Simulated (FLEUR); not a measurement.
# Collinear magnetic orders of FeAs (Westerveldite) with FLEUR

Aim: find out whether FeAs (Westerveldite) carries moments, and which collinear order costs least.

Calculated with FLEUR MaX-R8.1; PBE; all-electron FLAPW, Dirac cores, scalar-relativistic bands.

The experiments to compare with:

For FeAs, orthorhombic MnP-type (high-quality samples, literature value), “The interplay between magnetism, structure, and strong electron-phonon coupling in binary FeAs under pressure” (2010, arxiv:1012.1391) quotes earlier work: moment (Fe moment in the incommensurate spin-density-wave state) 0.5 μB [Literature value for a non-collinear incommensurate spin-density wave; moment is …].

The database entry behind the starting cell differs from later determinations by our own check (old inner coordinates), so it need not match the best structure at ambient conditions.

**1. The starting structure**

It takes space group Pnma (No. 62, orthorhombic). The conventional cell has a = 5.439 Å, b = 3.373 Å, c = 6.028 Å, α = 90.00°, β = 90.00°, γ = 90.00°. Nearest to Fe lie 6 As at 2.34 to 2.57 Å. As has 6 Fe at 2.34 to 2.57 Å nearest. Farther neighbours are not listed.

Coordinates:

```cif
data_structure
_symmetry_space_group_name_H-M 'Pnma'
_symmetry_Int_Tables_number 62
_cell_length_a 5.4390
_cell_length_b 3.3730
_cell_length_c 6.0280
_cell_angle_alpha 90.000
_cell_angle_beta 90.000
_cell_angle_gamma 90.000
_cell_volume 110.59
loop_
_atom_site_label
_atom_site_type_symbol
_atom_site_symmetry_multiplicity
_atom_site_Wyckoff_symbol
_atom_site_fract_x
_atom_site_fract_y
_atom_site_fract_z
_atom_site_occupancy
Fe1 Fe 4 c 0.99000 0.75000 0.19000 1
As1 As 4 c 0.80000 0.75000 0.58000 1
```

**2. Start 1: ferro ++++**

The parallel start is the test of whether parallel moments hold.

inpgen writes inp.xml from crystal.txt; cutoffs, mixing, functional, smearing and local orbitals are then set in the file. The k list default-1 (kpts.xml, not shown) is a Γ-centred 8×12×6 mesh; where the ranks do not divide the number of points, some are split in two of half the weight.

inp.xml reads:

```
<?xml version="1.0" encoding="UTF-8" standalone="no"?>
<fleurInput fleurInputVersion="0.39">
   <comment>
      FeAs
   </comment>
   <calculationSetup>
      <cutoffs Kmax="3.8" Gmax="11.4" GmaxXC="11.4" numbands="0"/>
      <scfLoop itmax="90" minDistance="0.00002" maxIterBroyd="15" imix="Anderson" alpha="0.05" precondParam="0.0" spinf="2.0" sdNocoIR="T"/>
      <coreElectrons ctail="T" frcor="F" kcrel="0" coretail_lmax="0"/>
      <xcFunctional name="pbe" relativisticCorrections="F"/>
      <magnetism jspins="2"/>
      <soc l_soc="F" theta="0.0" phi="0.0" spav="F"/>
      <expertModes spex="0" secvar="F"/>
      <geometryOptimization l_f="F" forcealpha="1.0" forcemix="BFGS" epsdisp="0.00001" epsforce="0.00001"/>
      <ldaU l_linMix="F" mixParam="0.05" spinf="1.0"/>
   </calculationSetup>
   <cell>
      <bzIntegration valenceElectrons="124.0" mode="hist" fermiSmearingEnergy="0.00183747">
         <kPointListSelection listName="default-1"/>
         <xi:include xmlns:xi="http://www.w3.org/2001/XInclude" href="kpts.xml"> </xi:include>
      </bzIntegration>
      <xi:include xmlns:xi="http://www.w3.org/2001/XInclude" href="sym.xml"> </xi:include>
      <bulkLattice scale="1.0">
         <bravaisMatrix>
            <row-1>   10.2782203916993993     0.0000000000000000     0.0000000000000000</row-1>
            <row-2>    0.0000000000000000     6.3740462182758000     0.0000000000000000</row-2>
            <row-3>    0.0000000000000000     0.0000000000000000    11.3912690790887989</row-3>
         </bravaisMatrix>
      </bulkLattice>
   </cell>
   <atomSpecies>
      <species name="Iron (Fe) 2.801" element="Fe" atomicNumber="26">
         <mtSphere radius="2.16" gridPoints="715" logIncrement="0.017"/>
         <atomicCutoffs lmax="8" lnonsphr="6"/>
         <electronConfig flipSpins="F">
            <coreConfig>(1s1/2) (2s1/2) (2p1/2) (2p3/2)</coreConfig>
            <valenceConfig>(3s1/2) (3p1/2) (3p3/2) (4s1/2) (3d3/2) (3d5/2)</valenceConfig>
            <stateOccupation state="(3d3/2)" spinUp="1.4005" spinDown="0.9995"/>
            <stateOccupation state="(3d5/2)" spinUp="3.0" spinDown="0.6"/>
         </electronConfig>
         <energyParameters s="4" p="4" d="3" f="4"/>
         <lo type="SCLO" l="0" n="3" eDeriv="0"/>
         <lo type="SCLO" l="1" n="3" eDeriv="0"/>
      </species>
      <species name="Arsenic (As)" element="As" atomicNumber="33">
         <mtSphere radius="2.16" gridPoints="715" logIncrement="0.017"/>
         <atomicCutoffs lmax="8" lnonsphr="6"/>
         <electronConfig flipSpins="F">
            <coreConfig>(1s1/2) (2s1/2) (2p1/2) (2p3/2) (3s1/2) (3p1/2) (3p3/2)</coreConfig>
            <valenceConfig>(4s1/2) (3d3/2) (3d5/2) (4p1/2) (4p3/2)</valenceConfig>
            <stateOccupation state="(4p1/2)" spinUp="0.500000" spinDown="0.500000"/>
            <stateOccupation state="(4p3/2)" spinUp="1.000000" spinDown="1.000000"/>
         </electronConfig>
         <energyParameters s="4" p="4" d="3" f="4"/>
      </species>
   </atomSpecies>
   <atomGroups>
      <atomGroup species="Iron (Fe) 2.801">
         <relPos label="                   1">-.0100000000 -1.000/4.000 .1900000000</relPos>
         <relPos label="                   2">.0100000000 1.000/4.000 -.1900000000</relPos>
         <relPos label="                   3">-.4900000000 1.000/4.000 -.3100000000</relPos>
         <relPos label="                   4">.4900000000 -1.000/4.000 .3100000000</relPos>
         <force calculate="T" relaxXYZ="TTT"/>
      </atomGroup>
      <atomGroup species="Arsenic (As)">
         <relPos label="                   5">-1.000/5.000 -1.000/4.000 -.4200000000</relPos>
         <relPos label="                   6">1.000/5.000 1.000/4.000 .4200000000</relPos>
         <relPos label="                   7">-3.000/10.000 1.000/4.000 2.000/25.000</relPos>
         <relPos label="                   8">3.000/10.000 -1.000/4.000 -2.000/25.000</relPos>
         <force calculate="T" relaxXYZ="TTT"/>
      </atomGroup>
   </atomGroups>
   <output dos="F" band="F" slice="F">
      <bandDOS minEnergy="-.5*Htr" maxEnergy="0.5*Htr" sigma="0.015" storeEVData="T"/>
      <plotting iplot="0" polar="F">
         <plot TwoD="T" vec1="  1.0  0.0  0.0" vec2="  0.0  1.0  0.0" vec3="  0.0  0.0  1.0" zero="  0.0  0.0  0.0" file="plot"/>
      </plotting>
      <moessbauerParams electricFieldGradient="F" isomerShift="F" coreHyperfine="F" valenceHyperfine="F"/>
   </output>
</fleurInput>
```

crystal.txt reads:

```
FeAs
&input film=F cartesian=F /
5.43900000000  0.00000000000  0.00000000000
0.00000000000  3.37300000000  0.00000000000
0.00000000000  0.00000000000  6.02800000000
1.8897261246
1.0 1.0 1.0

8
26 0.99000000000  0.75000000000  0.19000000000 : 2.801
26 0.01000000000  0.25000000000  0.81000000000 : 2.801
26 0.51000000000  0.25000000000  0.69000000000 : 2.801
26 0.49000000000  0.75000000000  0.31000000000 : 2.801
33 0.80000000000  0.75000000000  0.58000000000
33 0.20000000000  0.25000000000  0.42000000000
33 0.70000000000  0.25000000000  0.08000000000
33 0.30000000000  0.75000000000  0.92000000000

&kpt div1=8 div2=12 div3=6 gamma=T /
```

Started as:

```console
$ OMP_NUM_THREADS=1 inpgen -f crystal.txt > inpgen.log  # inp.xml is then edited as shown
$ OMP_NUM_THREADS=1 mpirun -n 4 fleur_MPI > fleur.log
```

The log of the run:

```text
Welcome to FLEUR        (www.flapw.de)
      MaX-Release 8.1          (www.max-centre.eu)

 ========== k-point set info ==========
 Selected k-point list: default-1
 k-point list type: mesh
 8 x 12 x 6
 Number of k points: 140

 ------------Calculation Setup---------------------------
 Number of MPI-tasks      :            4
 Number of PE/node        :            4
 Number of OMP-threads    :            1
 k-points in parallel     :            4
 pe's per k-point         :            1
 No of k-point loops      :           35
 Eigenvalue solver        :       lapack
 Number of basis functions:          760
 Approximate size of matrices (H+S) per k-point:         0.009 GB
 --------------------------------------------------------
 Iteration:     1   Distance:      18.68754627 me/bohr^3
 Iteration:     2   Distance:      16.30123669 me/bohr^3
 Iteration:     3   Distance:      11.84287422 me/bohr^3
 Iteration:     4   Distance:       6.52181195 me/bohr^3
 Iteration:     5   Distance:       6.33374671 me/bohr^3
 Iteration:     6   Distance:       4.27120434 me/bohr^3
 Iteration:     7   Distance:       4.03341796 me/bohr^3
 Iteration:     8   Distance:       3.94486388 me/bohr^3
 Iteration:     9   Distance:       3.11518753 me/bohr^3
 Iteration:    10   Distance:       3.69947735 me/bohr^3
[... 23 iterations left out ...]
 Iteration:    34   Distance:       0.00173788 me/bohr^3
 Iteration:    35   Distance:       0.00125357 me/bohr^3
 Iteration:    36   Distance:       0.00107041 me/bohr^3
 Iteration:    37   Distance:       0.00041876 me/bohr^3
 Iteration:    38   Distance:       0.00027105 me/bohr^3
 Iteration:    39   Distance:       0.00025464 me/bohr^3
 Iteration:    40   Distance:       0.00013146 me/bohr^3
 Iteration:    41   Distance:       0.00003021 me/bohr^3
 Iteration:    42   Distance:       0.00002959 me/bohr^3
 Iteration:    43   Distance:       0.00001028 me/bohr^3

 ********************************************************************
 Run finished successfully
 Stop message:
   all done
 ********************************************************************

--- out.xml (last complete iteration) ---
<iteration numberForCurrentRun="   43" overallNumber="   43">
         <energyParameters units="Htr">
            <atomicEP atomType="1" spin="1" branch="4s" branchLowest="-2.80" branchHighest="2.32" value="0.1915264202"/>
            <atomicEP atomType="1" spin="1" branch="4p" branchLowest="-1.53" branchHighest="2.93" value="0.3186132390"/>
            <atomicEP atomType="1" spin="1" branch="3d" branchLowest="-9.99" branchHighest="0.51" value="0.3176342784"/>
            <atomicEP atomType="1" spin="1" branch="4f" branchLowest="-9.99" branchHighest="3.91" value="0.6274938015"/>
            <loAtomicEP atomType="1" spin="1" branch="3s" branchLowest="-29.47" branchHighest="-2.80" value="-2.8120274292"/>
            <loAtomicEP atomType="1" spin="1" branch="3p" branchLowest="-25.01" branchHighest="-1.53" value="-1.5667804396"/>
            <atomicEP atomType="2" spin="1" branch="4s" branchLowest="-6.44" branchHighest="0.90" value="-0.0791533094"/>
            <atomicEP atomType="2" spin="1" branch="4p" branchLowest="-4.36" branchHighest="1.61" value="0.1750728268"/>
            <atomicEP atomType="2" spin="1" branch="3d" branchLowest="-9.99" branchHighest="-0.92" value="-0.9322349423"/>
            <atomicEP atomType="2" spin="1" branch="4f" branchLowest="-9.99" branchHighest="3.68" value="0.5525218442"/>
            <atomicEP atomType="1" spin="2" branch="4s" branchLowest="-2.76" branchHighest="2.35" value="0.2016048542"/>
            <atomicEP atomType="1" spin="2" branch="4p" branchLowest="-1.50" branchHighest="2.96" value="0.3276203120"/>
            <atomicEP atomType="1" spin="2" branch="3d" branchLowest="-9.99" branchHighest="0.54" value="0.3438302059"/>
            <atomicEP atomType="1" spin="2" branch="4f" branchLowest="-9.99" branchHighest="3.93" value="0.6356462459"/>
            <loAtomicEP atomType="1" spin="2" branch="3s" branchLowest="-29.45" branchHighest="-2.76" value="-2.7754763294"/>
            <loAtomicEP atomType="1" spin="2" branch="3p" branchLowest="-24.99" branchHighest="-1.50" value="-1.5310684014"/>
            <atomicEP atomType="2" spin="2" branch="4s" branchLowest="-6.44" branchHighest="0.89" value="-0.0828660957"/>
            <atomicEP atomType="2" spin="2" branch="4p" branchLowest="-4.36" branchHighest="1.61" value="0.1707243501"/>
            <atomicEP atomType="2" spin="2" branch="3d" branchLowest="-9.99" branchHighest="-0.92" value="-0.9325763016"/>
            <atomicEP atomType="2" spin="2" branch="4f" branchLowest="-9.99" branchHighest="3.68" value="0.5478767245"/>
         </energyParameters>
         <bandgap value="0.0011106279" units="eV"/>
         <sumValenceSingleParticleEnergies value="-84.5199806335" units="Htr"/>
         <FermiEnergy value="0.3965020861" units="Htr"/>
         <valenceDensity>
            <mtCharges spin="1">
               <mtCharge atomType="1" total="7.7678962" s="1.1241601" p="3.1284125" d="3.5059750" f="0.0078632"/>
               <mtCharge atomType="2" total="6.4113441" s="0.6176774" p="0.7759468" d="5.0056817" f="0.0096567"/>
            </mtCharges>
            <mtCharges spin="2">
               <mtCharge atomType="1" total="6.8824476" s="1.1181092" p="3.1265888" d="2.6280947" f="0.0081410"/>
               <mtCharge atomType="2" total="6.4557553" s="0.6179355" p="0.8207657" d="5.0062182" f="0.0089254"/>
            </mtCharges>
            <spinDependentCharge spin="1" total="63.6366838" interstitial="6.9197227" mtSpheres="56.7169611"/>
            <spinDependentCharge spin="2" total="60.3633162" interstitial="7.0105047" mtSpheres="53.3528115"/>
            <totalCharge value="124.0000000000"/>
         </valenceDensity>
         <coreStates atomType="     1" atomicNumber=" 26" spin="1" kinEnergy="    574.8004902801" eigValSum="   -360.9895238838" lostElectrons=" 0.000000">
            <state n="1" l="0" j="0.5" energy="-256.4975422258" weight="1.0000000000"/>
            <state n="2" l="0" j="0.5" energy="-29.4652558115" weight="1.0000000000"/>
            <state n="2" l="1" j="0.5" energy="-25.3146174919" weight="1.0000000000"/>
            <state n="2" l="1" j="1.5" energy="-24.8560541773" weight="2.0000000000"/>
         </coreStates>
         <coreStates atomType="     1" atomicNumber=" 26" spin="2" kinEnergy="    574.9652030897" eigValSum="   -360.9368882805" lostElectrons=" 0.000000">
            <state n="1" l="0" j="0.5" energy="-256.4976049845" weight="1.0000000000"/>
            <state n="2" l="0" j="0.5" energy="-29.4491527904" weight="1.0000000000"/>
            <state n="2" l="1" j="0.5" energy="-25.3026541482" weight="1.0000000000"/>
            <state n="2" l="1" j="1.5" energy="-24.8437381787" weight="2.0000000000"/>
         </coreStates>
         <coreStates atomType="     2" atomicNumber=" 33" spin="1" kinEnergy="   1065.1142133088" eigValSum="   -645.6369779580" lostElectrons=" 0.000303">
            <state n="1" l="0" j="0.5" energy="-430.0000917540" weight="1.0000000000"/>
            <state n="2" l="0" j="0.5" energy="-54.0658458449" weight="1.0000000000"/>
            <state n="2" l="1" j="0.5" energy="-48.2442353100" weight="1.0000000000"/>
            <state n="2" l="1" j="1.5" energy="-46.9005779546" weight="2.0000000000"/>
            <state n="3" l="0" j="0.5" energy="-6.4404871555" weight="1.0000000000"/>
            <state n="3" l="1" j="0.5" energy="-4.4848146198" weight="1.0000000000"/>
            <state n="3" l="1" j="1.5" energy="-4.3001736822" weight="2.0000000000"/>
         </coreStates>
         <coreStates atomType="     2" atomicNumber=" 33" spin="2" kinEnergy="   1065.1138556140" eigValSum="   -645.6383888062" lostElectrons=" 0.000304">
            <state n="1" l="0" j="0.5" energy="-430.0002361986" weight="1.0000000000"/>
            <state n="2" l="0" j="0.5" energy="-54.0659107545" weight="1.0000000000"/>
            <state n="2" l="1" j="0.5" energy="-48.2443667584" weight="1.0000000000"/>
            <state n="2" l="1" j="1.5" energy="-46.9007053985" weight="2.0000000000"/>
            <state n="3" l="0" j="0.5" energy="-6.4406715658" weight="1.0000000000"/>
            <state n="3" l="1" j="0.5" energy="-4.4850236893" weight="1.0000000000"/>
            <state n="3" l="1" j="1.5" energy="-4.3003845213" weight="2.0000000000"/>
         </coreStates>
         <allElectronCharges>
            <spinDependentCharge spin="1" total="119.6366838" interstitial="6.9209125" mtSpheres="112.7157713"/>
            <spinDependentCharge spin="2" total="116.3633162" interstitial="7.0116981" mtSpheres="109.3516181"/>
            <totalCharge value="235.9999999677"/>
         </allElectronCharges>
         <magneticMomentsInMTSpheres units="muBohr">
            <globalMagMoment atomType="1" vec="0.00000   0.00000   0.88545"/>
            <localMagMoment atomType="1" vec="0.00000   0.00000   0.88545"/>
            <globalMagMoment atomType="2" vec="0.00000   0.00000  -0.04441"/>
            <localMagMoment atomType="2" vec="0.00000   0.00000  -0.04441"/>
         </magneticMomentsInMTSpheres>
         <moessbauerParams unitsHFF="kG" unitsIS="e/bohr^3" unitsEFG="Htr/bohr^2">
         </moessbauerParams>
         <totalEnergy value="   -14135.5373271291" units="Htr">
            <sumOfEigenvalues value="    -8137.3270963475">
               <coreElectrons value="-8052.8071157139"/>
               <valenceElectrons value="-84.5199806335"/>
            </sumOfEigenvalues>
            <densityCoulombPotentialIntegral value="-21818.6884004685"/>
            <densityEffectivePotentialIntegral value="-22545.9154451300"/>
            <chargeDenXCDenIntegral value="-559.4494803973"/>
            <FockExchangeEnergyValence value="0.0000000000"/>
            <FockExchangeEnergyCore value="0.0000000000"/>
            <atomTypeDependentContributions atomType="1">
               <electronNucleiInteractionDifferentMTs value="6076.1060281701"/>
               <MadelungTerm value="-48.0948808464"/>
            </atomTypeDependentContributions>
            <atomTypeDependentContributions atomType="2">
               <electronNucleiInteractionDifferentMTs value="10869.9505988017"/>
               <MadelungTerm value="-81.1804874619"/>
            </atomTypeDependentContributions>
            <tkbTimesEntropy value="0.0027505852"/>
            <freeEnergy value="-14135.5400777143"/>
            <extrapolationTo0K value="-14135.5387024217"/>
         </totalEnergy>
         <densityConvergence units="me/bohr^3">
            <chargeDensity spin="1" distance="0.0000037128"/>
            <chargeDensity spin="2" distance="0.0000083293"/>
            <overallChargeDensity distance="0.0000077874"/>
            <spinDensity distance="0.0000102801"/>
         </densityConvergence>
      </iteration>
```

The job ended after 12 min (4 MPI ranks of Arm Neoverse V2, shared host; peak memory 0.5 GiB).

Spin moment in the muffin-tin sphere by atom:

| atom | spin moment in the muffin-tin sphere (μB) |
| --- | --- |
| Fe1 | 0.885 |
| Fe2 | 0.885 |
| Fe3 | 0.885 |
| Fe4 | 0.885 |
| As5 | -0.044 |
| As6 | -0.044 |
| As7 | -0.044 |
| As8 | -0.044 |

Numbers from this step:

```yaml
free_energy: -384647.6409 eV
program_s_band_gap_on_this_mesh_in_a_metal_only_a_level_spacing: 0.001111 eV
magnetization: 3.273 μB
final_state: ferromagnetic
```

After 43 cycles the largest moment stands at 0.885 μB.

(Part 1 of 3 ends here.)

[Logs and program files are shortened in this print: banners, set-up blocks, solver, clock and traceback lines can be left out without a mark of their own.]

[Logs are printed without paths, hosts, clocks, repeated set-up lines and the standing remarks that a program may print on its own settings, such as how far it seeks lower states.]

[Hosts, paths, dates, database ids (printed as entryN), source tags and the programs' standing remarks are cut or masked in the printed files.]

[Where a cell is said to come from a database of computed structures, the database is the Materials Project.]
